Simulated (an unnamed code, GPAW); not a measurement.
**CSeO (model structure): second-harmonic generation and kin**

Wanted: χ(2) of CSeO (model structure) below and across the gap. The structure is a model built here, which may or may not match a known phase. It was built so: All S replaced by Se in the R3m structure of CSO. The cell is first relaxed with the unnamed code.

Calculated with GPAW 26.7.0; DFT, LDA, plane-wave PAW (GPAW data sets), scalar-relativistic, independent-particle second-harmonic generation.

## (1) Starting point

The structure is trigonal, space group R3m (No. 160). Conventional cell: a = 6.948 Å, b = 6.948 Å, c = 6.402 Å, α = 90.00°, β = 90.00°, γ = 120.00°. Nearest to Se lie 1 C at 1.64 Å. Nearest to O lie 1 C at 1.24 Å. Nearest to C lie 1 O at 1.24 Å and 1 Se at 1.64 Å. All S replaced by Se in the R3m structure of CSO. Farther neighbours and most contacts between anions are not listed.

Structure file:

```cif
data_structure
_symmetry_space_group_name_H-M 'R3m:H'
_symmetry_Int_Tables_number 160
_cell_length_a 6.9480
_cell_length_b 6.9480
_cell_length_c 6.4024
_cell_angle_alpha 90.000
_cell_angle_beta 90.000
_cell_angle_gamma 120.000
_cell_volume 267.67
loop_
_atom_site_label
_atom_site_type_symbol
_atom_site_symmetry_multiplicity
_atom_site_Wyckoff_symbol
_atom_site_fract_x
_atom_site_fract_y
_atom_site_fract_z
_atom_site_occupancy
Se1 Se 3 a 0.00000 0.00000 0.54100 1
O1 O 3 a 0.00000 0.00000 0.99149 1
C1 C 3 a 0.00000 0.00000 0.79770 1
```

## (2) Relaxation

The structure was built or cut out here, so it is relaxed before any spectrum is computed.

This step: DFT, LDA, plane-wave PAW, default files, scalar-relativistic, relaxation (unnamed code).

Input file input.yaml:

```yaml
crystal:
  lattice:
    - [3.47402486, 2.00572919, 2.1341168]
    - [-3.47402486, 2.00572919, 2.1341168]
    - [0.0, -4.01145838, 2.1341168]
  atoms:
    - { symbol: Se, position: [0.541004, 0.541004, 0.541004] }
    - { symbol: O, position: [0.991493, 0.991493, 0.991493] }
    - { symbol: C, position: [0.797703, 0.797703, 0.797703] }
kpoints:
  mp_grid: { grid: [5, 5, 5] }
scf:
  occupations: { method: fermi_dirac, width: 0.05 }
hamiltonian:
  xc: lda
output:
  forces: true
  stress: true
relax:
  f_tol: 0.02
  max_steps: 50
  cell: {}
```

On the command line:

```sh
> dft run input.yaml --threads 1 --pin off --max-ram 4096MiB --backend cpu --events-out ev --progress --plain --runs-dir out
```

Numbers of over 12 decimals in the logs are rounded to 6 here.

What it wrote:

```text
Engine: dft, aarch64-unknown-linux-gnu
Pseudopotentials: kind: paw
Pseudopotential: Se, paw, valence charge 16, recommended cutoff 420 eV (normal), Se.paw
Pseudopotential: O, paw, valence charge 6, recommended cutoff 420 eV (normal), O.paw
Pseudopotential: C, paw, valence charge 4, recommended cutoff 420 eV (normal), C.paw
Functional definition: SPW92
  exchange = slater_x
  correlation = pw_c
[...]
F+E_penalty+E_count = -6179.46139191 eV   max|allowed force component| = 4.172e-4 eV/Å   (the final SCF, on the basis selected at the relaxed cell)
  cell:  # Å, volume = 60.1807 Å³
    - [3.007016, 1.736102, 1.921298]
    - [-3.007016, 1.736102, 1.921298]
    - [-3.69856364755187e-17, -3.472203, 1.921298]
  atoms:
    - { symbol: Se, position: [0.513142, 0.513142, 0.513142] }
    - { symbol: O, position: [1.009143, 1.009143, 1.009143] }
    - { symbol: C, position: [0.807914, 0.807914, 0.807914] }
[key lines of the parts left out:]
SCF converged after 6 iterations
Free energy (F): -6179.461392 eV
Fermi energy:    3.876978 eV
P = ⅓ Tr σ = -0.0174 GPa (-0.174 kbar)
```

It took 37 s on 1 thread of Arm Neoverse V2, shared host; peak memory 0.34 GiB.

The steps of the relaxation:

```
step  energy less that of the first step (eV)  largest force component (eV/Å)  pressure (GPa)  volume (Å³)
   1                                   0.0000                          7.6734           -3.27        89.22
   2                                  -0.3232                          2.9949           -0.88        82.37
   3                                  -0.4209                          1.1235            0.89        72.94
   4                                  -0.4504                          0.5698            0.13        68.38
   5                                  -0.4670                          0.2459           -0.49        64.95
   6                                  -0.4758                          0.1546           -0.14        62.30
   7                                  -0.4753                          0.0148            0.03        62.74
   8                                  -0.4748                          0.0298           -0.04        62.96
   9                                  -0.4748                          0.0010            0.00        62.95
 10*                                  -0.4597                          0.0110           -0.36        62.95
  11                                  -0.4648                          0.0027           -0.19        61.80
  12                                  -0.4670                          0.0016           -0.06        61.13
  13                                  -0.4681                          0.0011            0.00        60.76
 14*                                  -0.4631                          0.0006           -0.10        60.76
  15                                  -0.4649                          0.0008            0.00        60.18
 16*                                  -0.4634                          0.0004           -0.02        60.18
```

Relaxation steps marked * repeat the geometry before them on a plane-wave basis chosen anew for their cell, so energy and pressure can jump there.

The run keeps the 6 symmetry operations that it works with, so distortions that break them were not tested.

| cell as run | before | after | change |
| --- | --- | --- | --- |
| a (Å) | 4.544 | 3.968 | -12.7 % |
| b (Å) | 4.544 | 3.968 | -12.7 % |
| c (Å) | 4.544 | 3.968 | -12.7 % |
| α (°) | 99.74 | 98.53 | -1.2 % |
| β (°) | 99.74 | 98.53 | -1.2 % |
| γ (°) | 99.74 | 98.53 | -1.2 % |
| volume (Å³/atom) | 29.74 | 20.06 | -32.5 % |

The atoms that moved most (Å, as changes of fractional coordinates times the final cell):

| atom | dx | dy | dz | length |
| --- | --- | --- | --- | --- |
| Se1 | 0.000 | 0.000 | -0.161 | 0.161 |
| O2 | 0.000 | 0.000 | 0.102 | 0.102 |
| C3 | 0.000 | 0.000 | 0.059 | 0.059 |

The relaxed structure:

```xyz
3
Lattice="3.0070 1.7361 1.9213 -3.0070 1.7361 1.9213 0.0000 -3.4722 1.9213" Properties=species:S:1:pos:R:3 pbc="T T T"
Se    0.0000    0.0000    2.9577
O     0.0000    0.0000    5.8166
C     0.0000    0.0000    4.6567
```

The relaxation ends with a largest force component of 4.2e-4 eV/Å and a pressure of -0.02 GPa.

## (3) Ground state

First the ground state: is it a metal or has it a gap?

This step: DFT, LDA, plane-wave PAW (GPAW data sets), scalar-relativistic, ground state (GPAW 26.7.0).

Input file gs.py:

```python
from ase import Atoms
from ase.dft.bandgap import bandgap
from gpaw import GPAW, PW, FermiDirac

atoms = Atoms(['Se', 'O', 'C'],
              cell=[[3.00701633, 1.73610169, 1.92129778],
                    [-3.00701633, 1.73610169, 1.92129778],
                    [0.00000000, -3.47220338, 1.92129778]],
              scaled_positions=[[0.51314243, 0.51314243, 0.51314243],
                                [0.00914330, 0.00914330, 0.00914330],
                                [0.80791427, 0.80791427, 0.80791427]],
              pbc=[True, True, True])
atoms.calc = GPAW(mode=PW(400), xc='LDA', kpts={'size': (6, 6, 6), 'gamma': True},
                  occupations=FermiDirac(0.05), maxiter=150, txt='gs.txt')
print('energy (eV)', atoms.get_potential_energy())
print('Fermi level (eV)', atoms.calc.get_fermi_level())
print('valence electrons', atoms.calc.get_number_of_electrons())
print('gap (eV)', bandgap(atoms.calc, output=None)[0])
print('direct gap (eV)', bandgap(atoms.calc, direct=True, output=None)[0])
atoms.calc.write('gs.gpw')
```

On the command line:

```sh
> OMP_NUM_THREADS=1 python gs.py
```

What it wrote:

```text
__  _  _
 | _ |_)|_||  |
 |__||  | ||/\| - 26.7.0

Versions:
  Python: 3.12.14
  ASE:    3.29.0
  Numpy:  2.5.5
  Scipy:  1.18.1
  Libxc:  7.0.0

Input parameters:
  mode=PW(ecut=400.0),
  kpts=MonkhorstPack(size=(6, 6, 6), gamma=True),
  maxiter=150,
  occupations=Occupations(name='fermi-dirac', width=0.05, fixmagmom=False),
  xc=XC(name='LDA')

Diagonalizing LCAO Hamiltonian
Converting LCAO to pw mode

       C

[...]
|         10 |         5.247 |     0.000 |
|         11 |         8.619 |     0.000 |

Gap: 3.542 eV
Transition (v -> c):
  (s=0, k=48, n=7, [0.50, 0.00, 0.00]) -> (s=0, k=0, n=8, [0.00, 0.00, 0.00])
Direct/indirect transitions are different
Direct gap: 3.818 eV
Transition at: (s=0, k=0, n=7, [0.00, 0.00, 0.00])

--- standard output ---
energy (eV) -18.671237
Fermi level (eV) 2.206968
valence electrons 16.0
gap (eV) 3.541887
direct gap (eV) 3.817862
[key lines of the parts left out:]
Converged in 10 steps
Free energy:     -18.671237
dipole moment: (0.000000, 0.000000, -13.158553)  # |e|*Ang
```

This step gave:

* energy: -18.67 eV
* Fermi energy: 2.207 eV
* gap on the k-mesh: 3.542 eV
* direct gap on the mesh: 3.818 eV
* electrons: 16

There is a gap, 3.54 eV on this mesh (points off the mesh can give less).

## (4) Momentum matrix elements

Second-order sums need momentum matrix elements between all pairs of bands on a mesh that isn't folded by the point group.

This step: DFT, LDA, plane-wave PAW (GPAW data sets), scalar-relativistic, bands at fixed density, momentum matrix elements (GPAW 26.7.0).

Input file nlo.py:

```python
from ase.dft.bandgap import bandgap
from gpaw import GPAW, FermiDirac
from gpaw.nlopt.matrixel import make_nlodata

calc = GPAW('gs.gpw').fixed_density(kpts={'size': (8, 8, 8), 'gamma': True}, nbands=27, convergence={'bands': 21},
                                    occupations=FermiDirac(0.001), symmetry={'point_group': False, 'time_reversal': True}, txt='nlo.txt')
print('gap (eV)', bandgap(calc, output=None)[0])
print('direct gap (eV)', bandgap(calc, direct=True, output=None)[0])
calc.write('nlo.gpw', mode='all')
make_nlodata('nlo.gpw', ni=0, nf=21).write('mml.npz')
```

On the command line:

```sh
> OMP_NUM_THREADS=1 python nlo.py
```

What it wrote:

```text
Diagonalizing LCAO Hamiltonian
Converting LCAO to pw mode
convergence criteria:
- Maximum integral of absolute [eigenst]ate change: 4e-08 eV^2 / valence electron
maximum number of iterations: 150

SCF iterations
|iter     |      energy | eigst |  dens |
|iter:   1||             | +2.59 |       |
|iter:   2||             | +1.22 |       |
|iter:   3||             | -0.68 |       |
|iter:   4||             | -2.30 |       |
|iter:   5||             | -3.87 |       |
|iter:   6||             | -5.21 |       |
|iter:   7||             | -6.72 |       |
[...]
--------------------------------------------------------------------
Compute the momentum matrix elements:         2.785     0.005   0.2% |
 Contribution from PAW corrections:           1.116     1.116  40.1% |---------------|
 Contribution from pseudo wave functions:     1.664     1.664  59.8% |-----------------------|
Get energies and fermi levels:                0.000     0.000   0.0% |
Other:                                        0.000     0.000   0.0% |
--------------------------------------------------------------------
Total:                                                  2.786 100.0%
```

## (5) Second-harmonic generation

The second-order response, which needs sums over three bands.

This step: DFT, LDA, plane-wave PAW (GPAW data sets), scalar-relativistic, independent-particle second-harmonic generation (GPAW 26.7.0).

Input file shg.py:

```python
import numpy as np
from gpaw.mpi import world
from gpaw.nlopt.basic import NLOData
from gpaw.nlopt.shg import get_shg

nlodata = NLOData.load('mml.npz', comm=world)
w = np.linspace(0.05, 6, 121)
for pol in ['xxy', 'xxz', 'zxx', 'zzz']:
    x = get_shg(nlodata, freqs=w, eta=0.1, pol=pol, eshift=0.5, gauge='lg', out_name=f'shg_{pol}.npy')
    np.savetxt(f'shg_{pol}.txt', np.c_[w, x[1].real * 1e12, x[1].imag * 1e12], fmt='%.5g', header='eV, Re and Im chi(2) in pm/V')
```

On the command line:

```sh
> OMP_NUM_THREADS=1 python shg.py
```

What it wrote:

```text

--- standard output ---
Calculating SHG spectrum (in 1 cores).
Calculation in the lg gauge for element xxy.
[...]
```

This step gave:

* largest chi(2) component at low energy: 113.9 pm/V
* largest chi(2) at a resonance: 1271 pm/V

|χ(2)(−2ω;ω,ω)| against pump photon energy:

| pump photon energy (eV) | xxy (pm/V) | xxz (pm/V) | zxx (pm/V) | zzz (pm/V) |
| --- | --- | --- | --- | --- |
| 0.5 | 6.67 | 4.41 | 67.9 | 121 |
| 1.0 | 8.44 | 2.94 | 78.5 | 147 |
| 1.5 | 13.5 | 2.47 | 107 | 220 |
| 2.0 | 38.1 | 27.1 | 241 | 537 |
| 2.5 | 62.6 | 90.0 | 226 | 757 |
| 3.0 | 39.0 | 88.9 | 95.0 | 497 |
| 3.5 | 27.9 | 81.2 | 64.6 | 464 |
| 4.0 | 38.7 | 99.5 | 47.0 | 520 |
| 4.5 | 110 | 284 | 28.3 | 1240 |
| 5.0 | 40.4 | 91.6 | 23.9 | 171 |
| 5.5 | 36.3 | 76.1 | 17.2 | 280 |
| 6.0 | 26.6 | 14.2 | 12.0 | 121 |

## (6) Results

| Property | Result |
| --- | --- |
| largest chi(2) component at low energy (second-harmonic generation, zzz, scissors 0.5 eV) | 114 pm/V |

In words: The largest component at low energy is 114 pm/V with a scissors shift of 0.5 eV; the highest resonance of the components run reaches 1271 pm/V on the program's fine grid, a height that hangs on mesh and broadening. Heights and fine structure depend on the k-mesh and the broadening typed. These are independent-particle sums without local fields or excitons; the scissors shift is typed, and χ(2) falls as the gap grows. Second-order sums converge slowly in k, and this mesh is coarse, so single components can be off by a large factor. Besides steps told in other documents, this task had 2 runs with a known fault of program or setting; those not told in a step above aren't shown.

[Machine, clock and banner lines and Python warnings are left out of the logs.]

[Logs are printed without paths, hosts, clocks, repeated set-up lines and the standing remarks that a program may print on its own settings, such as how far it seeks lower states.]

[Hosts, paths, dates, database ids (printed as entryN), source tags and the programs' standing remarks are cut or masked in the printed files.]
